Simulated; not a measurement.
# EuSi2Ni2: which magnetic order is lowest

A self-consistent run ends on one state, which hangs on the start. Several orders of EuSi2Ni2 are therefore started and their energies compared.

Calculated with an electronic-structure code; LDA with U = 6 eV on Eu f; plane-wave spin-polarised DFT, collinear, default PAW files, self-consistent single point.

**1. Starting point**

Symmetry: I4/mmm, No. 139, tetragonal system. The conventional cell has a = 4.011 Å, b = 4.011 Å, c = 9.725 Å, α = 90.00°, β = 90.00°, γ = 90.00°. Eu has 10 Si at 3.12 to 3.57 Å and 8 Ni at 3.15 Å nearest. Nearest to Si lie 4 Ni at 2.30 Å and 1 Si at 2.59 Å and 5 Eu at 3.12 to 3.57 Å. Ni has 4 Si at 2.30 Å and 4 Ni at 2.84 Å and 4 Eu at 3.15 Å nearest. Farther neighbours are not listed.

Coordinates:

```cif
data_structure
_symmetry_space_group_name_H-M 'I4/mmm'
_symmetry_Int_Tables_number 139
_cell_length_a 4.0115
_cell_length_b 4.0115
_cell_length_c 9.7245
_cell_angle_alpha 90.000
_cell_angle_beta 90.000
_cell_angle_gamma 90.000
_cell_volume 156.49
loop_
_atom_site_label
_atom_site_type_symbol
_atom_site_symmetry_multiplicity
_atom_site_Wyckoff_symbol
_atom_site_fract_x
_atom_site_fract_y
_atom_site_fract_z
_atom_site_occupancy
Eu1 Eu 2 a 0.00000 0.00000 0.00000 1
Si1 Si 4 e 0.50000 0.50000 0.13325 1
Ni1 Ni 4 d 0.50000 0.00000 0.25000 1
```

**2. Start 1: ferro +++**

The first start has every moment pointing the same way.

The input, input.yaml:

```yaml
crystal:
  lattice:
    - [-2.0057314757, 2.0057314757, 4.8622627072]
    - [2.0057314757, -2.0057314757, 4.8622627072]
    - [2.0057314757, 2.0057314757, -4.8622627072]
  atoms:
    - { symbol: Eu, position: [0.0, 0.0, 0.0], spin: 7.0 }
    - { symbol: Si, position: [0.63324581, 0.63324581, 0.0] }
    - { symbol: Si, position: [0.36675419, 0.36675419, 0.0] }
    - { symbol: Ni, position: [0.25, 0.75, 0.5], spin: 1.0 }
    - { symbol: Ni, position: [0.75, 0.25, 0.5], spin: 1.0 }
magnetization:
  spin_polarized: true
kpoints:
  mp_grid: { grid: [14, 14, 14] }
hamiltonian:
  xc: lda
  hubbard:
    sites: [{ species: Eu, l: f, u_eff: 6.0 }]
    projectors: ortho-atomic
scf:
  occupations: { method: fermi_dirac, width: 0.1 }
  lower_state_search: "off"
checkpoint:
  write: ground.run
  compress: false
  write_wavefunctions: false
  write_every: 100000
```

Run with:

```sh
$ dft run input.yaml --threads 4 --pin off --max-ram 8192MiB --backend cpu --events-out ev --progress --plain --runs-dir out
```

Numbers of over 12 decimals in the logs are rounded to 6 here.

The log of the run:

```text
Engine: dft, aarch64-unknown-linux-gnu
Pseudopotentials: kind: paw
Pseudopotential: Eu, paw, valence charge 17, recommended cutoff 420 eV (normal), Eu.paw
Pseudopotential: Si, paw, valence charge 4, recommended cutoff 420 eV (normal), Si.paw
Pseudopotential: Ni, paw, valence charge 18, recommended cutoff 420 eV (normal), Ni.paw
Functional definition: SPW92
  exchange = slater_x
  correlation = pw_c
Crystal: 5 atoms, lattice volume = 78.243 Å³
Basis set: ecut = 420 eV, 1525 PW (Γ)
Bands: 42, of which v1, the nominal top of the filled ones, is band 31 counted from 1 (30 counted from 0)
Symmetry: 16 space group operations
Space group: I4/mmm (ITA 139), of the structure as read, at distance tolerance 4.3e-5 Å
Magnetic group: BNS 139.531 (UNI 1191), of the structure as read, at distance tolerance 4.3e-5 Å
k-points: 244 of 2744
Non-local potential: Eu, projectors of the file, l = 0: 3, l = 1: 2, l = 2: 2, l = 3: 3
Non-local potential: Si, projectors of the file, l = 0: 2, l = 1: 2, l = 2: 2
Non-local potential: Ni, projectors of the file, l = 0: 3, l = 1: 2, l = 2: 3, l = 3: 1
PAW form: soft (Blöchl's): semilocal exchange-correlation on the pseudo side does not see the compensation charge
PAW frozen core: Eu, regenerated for the run's functional, and the local potential with it (the file was generated under x = pbe(κ = 0.804, μ = 0.219515), c = pbe(β = 0.066725))
PAW frozen core: Si, regenerated for the run's functional, and the local potential with it (the file was generated under x = pbe(κ = 0.804, μ = 0.219515), c = pbe(β = 0.066725))
PAW frozen core: Ni, regenerated for the run's functional, and the local potential with it (the file was generated under x = pbe(κ = 0.804, μ = 0.219515), c = pbe(β = 0.066725))
PAW one-centre angular grid: Eu, 590 points (default); XC on 64 Gauss nodes
PAW one-centre angular grid: Si, 110 points (default); XC on 64 Gauss nodes
PAW one-centre angular grid: Ni, 590 points (default); XC on 64 Gauss nodes
Initial density: superposition of atomic densities (chi_scale 0.1, normalization cell)
Starting moments: Σ|m| = 9 μB on 3 of 5 sites
Initial wavefunctions: pseudopotential atomic-orbital guess
Functional: x = slater, c = lda
SCF iter   1: F=—  HF=-21331.585957 eV  |F-HF|=—  |Δ(HF+E_count)|=         —  Δρ=2.28e-1 (↑2.28e-1 ↓1.96e-1)  dr2=7.25e0  dr2_m=3.09e1  M=7.916 μB ∫|m|=7.939 μB  β_m=0.30  ethr=3.10e-3  ⟨swp⟩=6.2  Hψ=80729  notcnv=0  defer=46
preconditioner: auto → Kerker (q_TF=auto, 2.617 Å⁻¹)  [metal: Δε(μ)=0.002 eV  Ē_g=10.020 eV  σ=0.100 eV  W_gap=0.01  n_scr=32 (ndim 8)  ℏωp=27.5 eV  f_vac=0.000  D(μ)=2.69/eV (n_scr^D=22)]
spin=Collinear: Kerker preconditioning applied to the charge; magnetization (m = ρ↑ − ρ↓) channel mixes plain (no charge-response kernel on spin).
SCF iter   2: F=—  HF=-21332.144596 eV  |F-HF|=—  |Δ(HF+E_count)|=   5.59e-1  Δρ=1.59e-1 (↑1.59e-1 ↓1.25e-1)  dr2=1.31e0  dr2_m=1.42e1  M=7.940 μB ∫|m|=7.985 μB  β_m=0.30  ethr=3.10e-3  ⟨swp⟩=3.2  Hψ=40201  notcnv=0  defer=1739
SCF iter   3: F=—  HF=-21332.555409 eV  |F-HF|=—  |Δ(HF+E_count)|=   4.11e-1  Δρ=1.03e-1 (↑1.03e-1 ↓9.73e-2)  dr2=1.46e0  dr2_m=7.01e0  M=7.661 μB ∫|m|=7.704 μB  β_m=0.30  ethr=2.15e-3  ⟨swp⟩=2.9  Hψ=35808  notcnv=0  defer=1770
SCF iter   4: F=—  HF=-21332.625331 eV  |F-HF|=—  |Δ(HF+E_count)|=   6.99e-2  Δρ=6.80e-2 (↑6.26e-2 ↓6.80e-2)  dr2=1.96e-1  dr2_m=3.04e0  M=7.569 μB ∫|m|=7.619 μB  β_m=0.30  ethr=2.15e-3  ⟨swp⟩=3.2  Hψ=31587  notcnv=0  defer=1700
SCF iter   5: F=—  HF=-21332.842697 eV  |F-HF|=—  |Δ(HF+E_count)|=   2.17e-1  Δρ=6.46e-2 (↑6.46e-2 ↓4.63e-2)  dr2=2.60e-1  dr2_m=2.20e0  M=7.626 μB ∫|m|=7.673 μB  β_m=0.30  ethr=3.21e-4  ⟨swp⟩=3.1  Hψ=39565  notcnv=0  defer=1716
SCF iter   6: F=—  HF=-21332.806970 eV  |F-HF|=—  |Δ(HF+E_count)|=   3.57e-2  Δρ=3.49e-2 (↑3.49e-2 ↓3.38e-2)  dr2=3.64e-2  dr2_m=8.35e-1  M=7.495 μB ∫|m|=7.545 μB  β_m=0.30  ethr=3.21e-4  ⟨swp⟩=3.1  Hψ=37979  notcnv=0  defer=1715
SCF iter   7: F=—  HF=-21332.843190 eV  |F-HF|=—  |Δ(HF+E_count)|=   3.62e-2  Δρ=2.67e-2 (↑2.27e-2 ↓2.67e-2)  dr2=2.17e-2  dr2_m=4.35e-1  M=7.400 μB ∫|m|=7.449 μB  β_m=0.30  ethr=5.96e-5  ⟨swp⟩=2.7  Hψ=33488  notcnv=0  defer=1707
SCF iter   8: F=—  HF=-21332.860121 eV  |F-HF|=—  |Δ(HF+E_count)|=   1.69e-2  Δρ=1.93e-2 (↑1.84e-2 ↓1.93e-2)  dr2=3.49e-3  dr2_m=2.54e-1  M=7.367 μB ∫|m|=7.416 μB  β_m=0.30  ethr=3.56e-5  ⟨swp⟩=1.6  Hψ=21877  notcnv=0  defer=1690
Mixer restart at iter 8: flushing history
spin-set hold released at iteration 8 (site moments contracting): the magnetisation degrees of freedom join the quasi-Newton model from the next iteration; the mixer history was flushed
SCF iter   9: F=—  HF=-21332.872049 eV  |F-HF|=—  |Δ(HF+E_count)|=   1.19e-2  Δρ=1.45e-2 (↑1.45e-2 ↓1.40e-2)  dr2=4.39e-4  dr2_m=1.45e-1  M=7.333 μB ∫|m|=7.380 μB  β_m=0.65  ethr=5.72e-6  ⟨swp⟩=2.0  Hψ=29722  notcnv=0  defer=1687
SCF iter  10: F=—  HF=-21332.904778 eV  |F-HF|=—  |Δ(HF+E_count)|=   3.27e-2  Δρ=1.09e-2 (↑6.61e-3 ↓1.09e-2)  dr2=1.56e-1  dr2_m=1.12e-2  M=7.164 μB ∫|m|=7.206 μB  β_m=0.50  ethr=7.20e-7  ⟨swp⟩=3.4  Hψ=50686  notcnv=0  defer=1683
SCF iter  11: F=—  HF=-21332.889160 eV  |F-HF|=—  |Δ(HF+E_count)|=   1.56e-2  Δρ=3.29e-3 (↑3.29e-3 ↓2.20e-3)  dr2=6.39e-4  dr2_m=5.36e-3  M=7.191 μB ∫|m|=7.234 μB  β_m=0.75  ethr=7.20e-7  ⟨swp⟩=3.2  Hψ=48484  notcnv=0  defer=1595
SCF iter  12: F=—  HF=-21332.891178 eV  |F-HF|=—  |Δ(HF+E_count)|=   2.02e-3  Δρ=1.96e-3 (↑1.96e-3 ↓1.83e-3)  dr2=3.94e-3  dr2_m=1.31e-3  M=7.159 μB ∫|m|=7.198 μB  β_m=0.62  ethr=7.20e-7  ⟨swp⟩=2.2  Hψ=38799  notcnv=0  defer=1586
SCF iter  13: F=—  HF=-21332.890350 eV  |F-HF|=—  |Δ(HF+E_count)|=   8.28e-4  Δρ=1.21e-3 (↑1.21e-3 ↓4.17e-4)  dr2=9.44e-4  dr2_m=2.75e-4  M=7.133 μB ∫|m|=7.171 μB  β_m=0.53  ethr=7.20e-7  ⟨swp⟩=2.7  Hψ=37471  notcnv=0  defer=1583
SCF iter  14: F=—  HF=-21332.890200 eV  |F-HF|=—  |Δ(HF+E_count)|=   1.50e-4  Δρ=3.74e-4 (↑3.74e-4 ↓1.61e-4)  dr2=1.23e-4  dr2_m=1.99e-5  M=7.132 μB ∫|m|=7.170 μB  β_m=0.59  ethr=7.20e-7  ⟨swp⟩=2.2  Hψ=25759  notcnv=0  defer=1583
SCF iter  15: F=—  HF=-21332.890183 eV  |F-HF|=—  |Δ(HF+E_count)|=   1.66e-5  Δρ=4.87e-5 (↑4.87e-5 ↓2.79e-5)  dr2=2.10e-6  dr2_m=5.81e-7  M=7.132 μB ∫|m|=7.170 μB  β_m=0.79  ethr=2.01e-7  ⟨swp⟩=2.4  Hψ=27165  notcnv=0  defer=1583
SCF iter  16: F=—  HF=-21332.890181 eV  |F-HF|=—  |Δ(HF+E_count)|=   2.61e-6  Δρ=2.93e-5 (↑2.85e-5 ↓2.93e-5)  dr2=1.96e-6  dr2_m=1.87e-8  M=7.132 μB ∫|m|=7.170 μB  β_m=0.85  ethr=3.45e-9  ⟨swp⟩=2.2  Hψ=27847  notcnv=0  defer=1583
SCF iter  17: F=-21332.890180 eV  HF=-21332.890180 eV  |F-HF|=5.28e-10  |Δ(HF+E_count)|=   1.47e-7  Δρ=1.37e-6 (↑1.37e-6 ↓1.24e-6)  dr2=1.98e-9  dr2_m=9.50e-10  M=7.133 μB ∫|m|=7.170 μB  ethr=1.64e-10  ⟨swp⟩=10.8  Hψ=89523  notcnv=0
SCF 1 converged in 17 iterations: F = -21332.890180 eV  dr2 = 1.98e-9
  greatest PAW one-centre occupation: 1.001 electrons in one spin orbital (limit 2), on the Ni atom at site 4 (counted from 0), in its partial waves of l = 1
SCF converged after 17 iterations
Magnetization: 7.1325 μB (34.0663 up, 26.9337 down)
Absolute magnetization: 7.1709 μB (∫|ρ↑−ρ↓|, with the PAW one-centre terms)
Spin contamination: 0.1290 ħ² per cell (⟨S²⟩ above its minimum at these occupations)
Per-site moments (μB) at R_I (Å): [(6.831897, 1.286371), (-0.00120091, 0.950725), (-0.00120091, 0.950725), (0.026620, 0.950725), (0.026620, 0.950725)]
Free energy (F): -21332.890180 eV
Harris-Foulkes:  -21332.890180 eV  (|F-HF|=5.28e-10)
Internal energy: -21332.774655 eV  (E = F + TS)
E sigma→0 (E₀):  -21332.832418 eV
Entropy (-TS):   -0.115525 eV (-23.105 meV/atom)
Fermi energy:    13.201115 eV
--- Per-component energies (eV) ---
  E_band       = -649.509648
  E_kinetic    = 1010.782825
  E_local      = -11143.898207  (includes V_loc(G=0)·N_el)
  E_nonlocal   = 1810.174608
  E_hartree    = 4751.627362
  E_xc         = -459.457594
  E_vxc        = -522.236184  (∫ρ·V_xc dr)
  E_hubbard    = 0.404987  (on-site DFT+U / exact-exchange correction)
  E_vhub       = -19.862782  (the Hubbard potential's part of the band-sum identity)
  E_paw        = -10289.181465  (= ΣΔE_a)
  E_vpaw       = -1287.724207  (= ΣTr[D̂ρ^β])
  E_aug_tail   = 0.000895  (compensation charges beyond the density's cutoff)
  E_ewald      = -7015.399858
  E_core_change = 2.171791  (= ΣΔE_core)
  E_smearing   = -0.115525  (= −TS)
  E_closure    = 0.000000  (closes the sum)
  Σ components = -21332.890180   (vs F -21332.890180, Δ=0.00e0)
Occupation matrices written to <dir>
```

Wall time 57 s (4 threads of Arm Neoverse V1, shared host); peak memory 1.5 GiB.

The column dr2 measures how far the density is from self-consistency, as an energy; F and HF (Harris–Foulkes) agree once it is small.

Site moment by atom:

```tsv
atom	site moment (μB)
Eu1	6.83
Si2	0.00
Si3	0.00
Ni4	0.03
Ni5	0.03
```

The run ends ferromagnetic, with moments up to 6.83 μB; some typed moments fell under 0.15 μB.

**3. Order 2, typed as ferri ++−**

Now an order with opposed moments, at the same cutoff and smearing.

input.yaml: that of step 2 with these lines changed.

```diff
@@ -10,3 +10,3 @@
     - { symbol: Ni, position: [0.25, 0.75, 0.5], spin: 1.0 }
-    - { symbol: Ni, position: [0.75, 0.25, 0.5], spin: 1.0 }
+    - { symbol: Ni, position: [0.75, 0.25, 0.5], spin: -1.0 }
 magnetization:
```

The log of the run:

```text
[...]
Crystal: 5 atoms, lattice volume = 78.243 Å³
Basis set: ecut = 420 eV, 1525 PW (Γ)
Bands: 42, of which v1, the nominal top of the filled ones, is band 31 counted from 1 (30 counted from 0)
Symmetry: 8 space group operations
[...]
k-points: 244 of 2744 (time reversal used)
[...]
Starting moments: Σ|m| = 9 μB on 3 of 5 sites
[...]
SCF iter   1: F=—  HF=-21331.606594 eV  |F-HF|=—  |Δ(HF+E_count)|=         —  Δρ=2.37e-1 (↑2.37e-1 ↓1.87e-1)  dr2=7.39e0  dr2_m=3.09e1  M=7.458 μB ∫|m|=7.881 μB  β_m=0.30  ethr=3.10e-3  ⟨swp⟩=6.2  Hψ=81223  notcnv=0  defer=64
[...]
SCF iter  19: F=-21332.890180 eV  HF=-21332.890180 eV  |F-HF|=2.03e-9  |Δ(HF+E_count)|=   6.72e-9  Δρ=1.33e-6 (↑1.33e-6 ↓7.79e-7)  dr2=2.24e-9  dr2_m=2.60e-10  M=7.133 μB ∫|m|=7.170 μB  ethr=1.64e-10  ⟨swp⟩=11.3  Hψ=77703  notcnv=0
SCF 1 converged in 19 iterations: F = -21332.890180 eV  dr2 = 2.24e-9
[...]
SCF converged after 19 iterations
Magnetization: 7.1325 μB (34.0663 up, 26.9337 down)
Absolute magnetization: 7.1708 μB (∫|ρ↑−ρ↓|, with the PAW one-centre terms)
[...]
Per-site moments (μB) at R_I (Å): [(6.831894, 1.286371), (-0.00119986, 0.950725), (-0.00119986, 0.950725), (0.026607, 0.950725), (0.026608, 0.950725)]
Free energy (F): -21332.890180 eV
[...]
Internal energy: -21332.774655 eV  (E = F + TS)
E sigma→0 (E₀):  -21332.832418 eV
Entropy (-TS):   -0.115525 eV (-23.105 meV/atom)
Fermi energy:    13.201111 eV
[...]
Occupation matrices written to <dir>
```

Run time: 1.8 min. Hardware: 4 threads; peak memory 1.6 GiB; 6.8 min of CPU time.

Site moment by atom:

```tsv
atom	site moment (μB)
Eu1	6.83
Si2	0.00
Si3	0.00
Ni4	0.03
Ni5	0.03
```

The run ends ferromagnetic, with moments up to 6.83 μB; some typed moments fell under 0.15 μB.

**4. Run 3 (antiferro q=(0,1/2,0) +−+−−+)**

Wavevectors q are in fractions of the reciprocal vectors of the first cell as typed.

The cell is doubled to 10 atoms to hold this order.

input.yaml, the sections that differ from step 3:

```yaml
crystal:
  lattice:
    - [-2.0057314757, 2.0057314757, 4.8622627072]
    - [4.0114629514, -4.0114629514, 9.7245254144]
    - [2.0057314757, 2.0057314757, -4.8622627072]
  atoms:
    - { symbol: Eu, position: [0.0, 0.0, 0.0], spin: 7.0 }
    - { symbol: Eu, position: [0.0, 0.5, 0.0], spin: -7.0 }
    - { symbol: Si, position: [0.63324581, 0.316622905, 0.0] }
    - { symbol: Si, position: [0.63324581, 0.816622905, 0.0] }
    - { symbol: Si, position: [0.36675419, 0.183377095, 0.0] }
    - { symbol: Si, position: [0.36675419, 0.683377095, 0.0] }
    - { symbol: Ni, position: [0.25, 0.375, 0.5], spin: 1.0 }
    - { symbol: Ni, position: [0.25, 0.875, 0.5], spin: -1.0 }
    - { symbol: Ni, position: [0.75, 0.125, 0.5], spin: -1.0 }
    - { symbol: Ni, position: [0.75, 0.625, 0.5], spin: 1.0 }
kpoints:
  mp_grid: { grid: [14, 7, 14] }
# magnetization, hamiltonian, scf, checkpoint: as in step 3
```

The log of the run:

```text
[...]
Crystal: 10 atoms, lattice volume = 156.485 Å³
Basis set: ecut = 420 eV, 3053 PW (Γ)
Bands: 84, of which v1, the nominal top of the filled ones, is band 61 counted from 1 (60 counted from 0)
Symmetry: 4 space group operations
[...]
k-points: 372 of 1372
[...]
Starting moments: Σ|m| = 18 μB on 6 of 10 sites
[...]
Free energy (F): -42665.773525 eV
[...]
Internal energy: -42665.543452 eV  (E = F + TS)
E sigma→0 (E₀):  -42665.658489 eV
Entropy (-TS):   -0.230073 eV (-23.007 meV/atom)
Fermi energy:    13.200731 eV
[...]
Occupation matrices written to <dir>
[key lines of the parts left out:]
SCF converged after 17 iterations
Magnetization: 0.0000 μB (61.0000 up, 61.0000 down)
```

It took 3.1 min on 4 threads; peak memory 6.4 GiB; 12 min of CPU time.

Site moment by atom:

```tsv
atom	site moment (μB)
Eu1	6.82
Eu2	-6.82
Si3	0.00
Si4	0.00
Si5	0.00
Si6	0.00
Ni7	-0.01
Ni8	0.01
Ni9	0.01
Ni10	-0.01
```

The run ends antiferromagnetic, with moments up to 6.82 μB; some typed moments fell under 0.15 μB, 0.684 meV an atom above the first run in free energy.

(Part 1 of 2 ends here.)

[Logs and program files are shortened in this print: banners, set-up blocks, solver, clock and traceback lines can be left out without a mark of their own.]

[Logs are printed without paths, hosts, clocks, repeated set-up lines and the standing remarks that a program may print on its own settings, such as how far it seeks lower states.]

[Hosts, paths, dates, database ids (printed as entryN), source tags and the programs' standing remarks are cut or masked in the printed files.]

[Where a cell is said to come from a database of computed structures, the database is the Materials Project.]
